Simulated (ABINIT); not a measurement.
Two runs on LiCl (Fm-3m).

```cif
data_structure
_symmetry_space_group_name_H-M 'P 1'
_symmetry_Int_Tables_number 1
_cell_length_a 3.6367
_cell_length_b 3.6367
_cell_length_c 3.6367
_cell_angle_alpha 60.000
_cell_angle_beta 60.000
_cell_angle_gamma 60.000
_cell_volume 34.01
loop_
_atom_site_label
_atom_site_type_symbol
_atom_site_fract_x
_atom_site_fract_y
_atom_site_fract_z
_atom_site_occupancy
Li1 Li 0.00000 0.00000 0.00000 1
Cl2 Cl 0.50000 0.50000 0.50000 1
```

The cell and positions come from the Crystallography Open Database and are kept as given unless a step says otherwise.

The first (ABINIT, G0W0 on PBE, norm-conserving files, 4×4×4 mesh, 161 bands, screening to 217.7 eV, Godby-Needs plasmon pole) moved the gap on the mesh from 6.28 eV to 8.98 eV.

**Question.** What gap does the second give (ABINIT, QSGW on PBE, norm-conserving files, 4×4×4 mesh, 161 bands, screening to 217.7 eV, Godby-Needs plasmon pole, carried to self-consistency)?

10.17 eV, that is +1.19 eV from the first. Updating levels and orbitals weakens the screening, and without vertex terms the gap overshoots.

The 4×4×4 mesh is coarse for this cell, which bears on the long-range parts of exchange and screening.

In the updated screening the q = 0 part is built from Kohn-Sham bands under a rigid shift, the other q from the quasiparticle levels.

Measured cost of this study's runs, whether or not they are used above (ABINIT, PBE, LiCl, 2 atoms, cutoff 33 Ha), all on 4 MPI ranks of AMD EPYC 7571, shared host:

| run | k-mesh | bands | screening cutoff | frequencies | runs | wall time |
| --- | --- | --- | --- | --- | --- | --- |
| SCF | 8×8×8 | – | – | – | 1 | 15 s |
| states at fixed density | 4×4×4 | 169 | – | – | 1 | 28 s |
| screening | 4×4×4 | 161 | 8 Ha | plasmon pole | 1 | 43 s |
| G0W0 self-energy | 4×4×4 | 161 | 8 Ha | plasmon pole | 1 | 17 s |
| QSGW self-energy, one cycle | 4×4×4 | 161 | 8 Ha | plasmon pole | 8 | 8.5 to 16 min each |
| screening, one cycle | 4×4×4 | 161 | 8 Ha | plasmon pole | 14 | 7.3 to 53 s each |

Each time is that of one step. Some steps read the files of earlier runs, which need not all be listed here.

[Paths, hosts, dates, memory and timing lines, banners, echoed tables and standing remarks are left out of the program output.]

[Logs are printed without paths, hosts, clocks, repeated set-up lines and the standing remarks that a program may print on its own settings, such as how far it seeks lower states.]

[Runs of the session that timed out or met a known fault of the program may be left out.]

[Hosts, paths, dates, database ids (printed as entryN), source tags and the programs' standing remarks are cut or masked in the printed files.]

[G0W0 gaps are taken among the corrected bands and points alone; a level outside them can change the order at an edge.]

[Where the unnamed code stands beside ABINIT at settings called matched, ABINIT's density can come from a denser mesh and the files from another edition; pairs whose starting gaps differed by over 0.03 eV were left out, so agreement reads better than it is.]
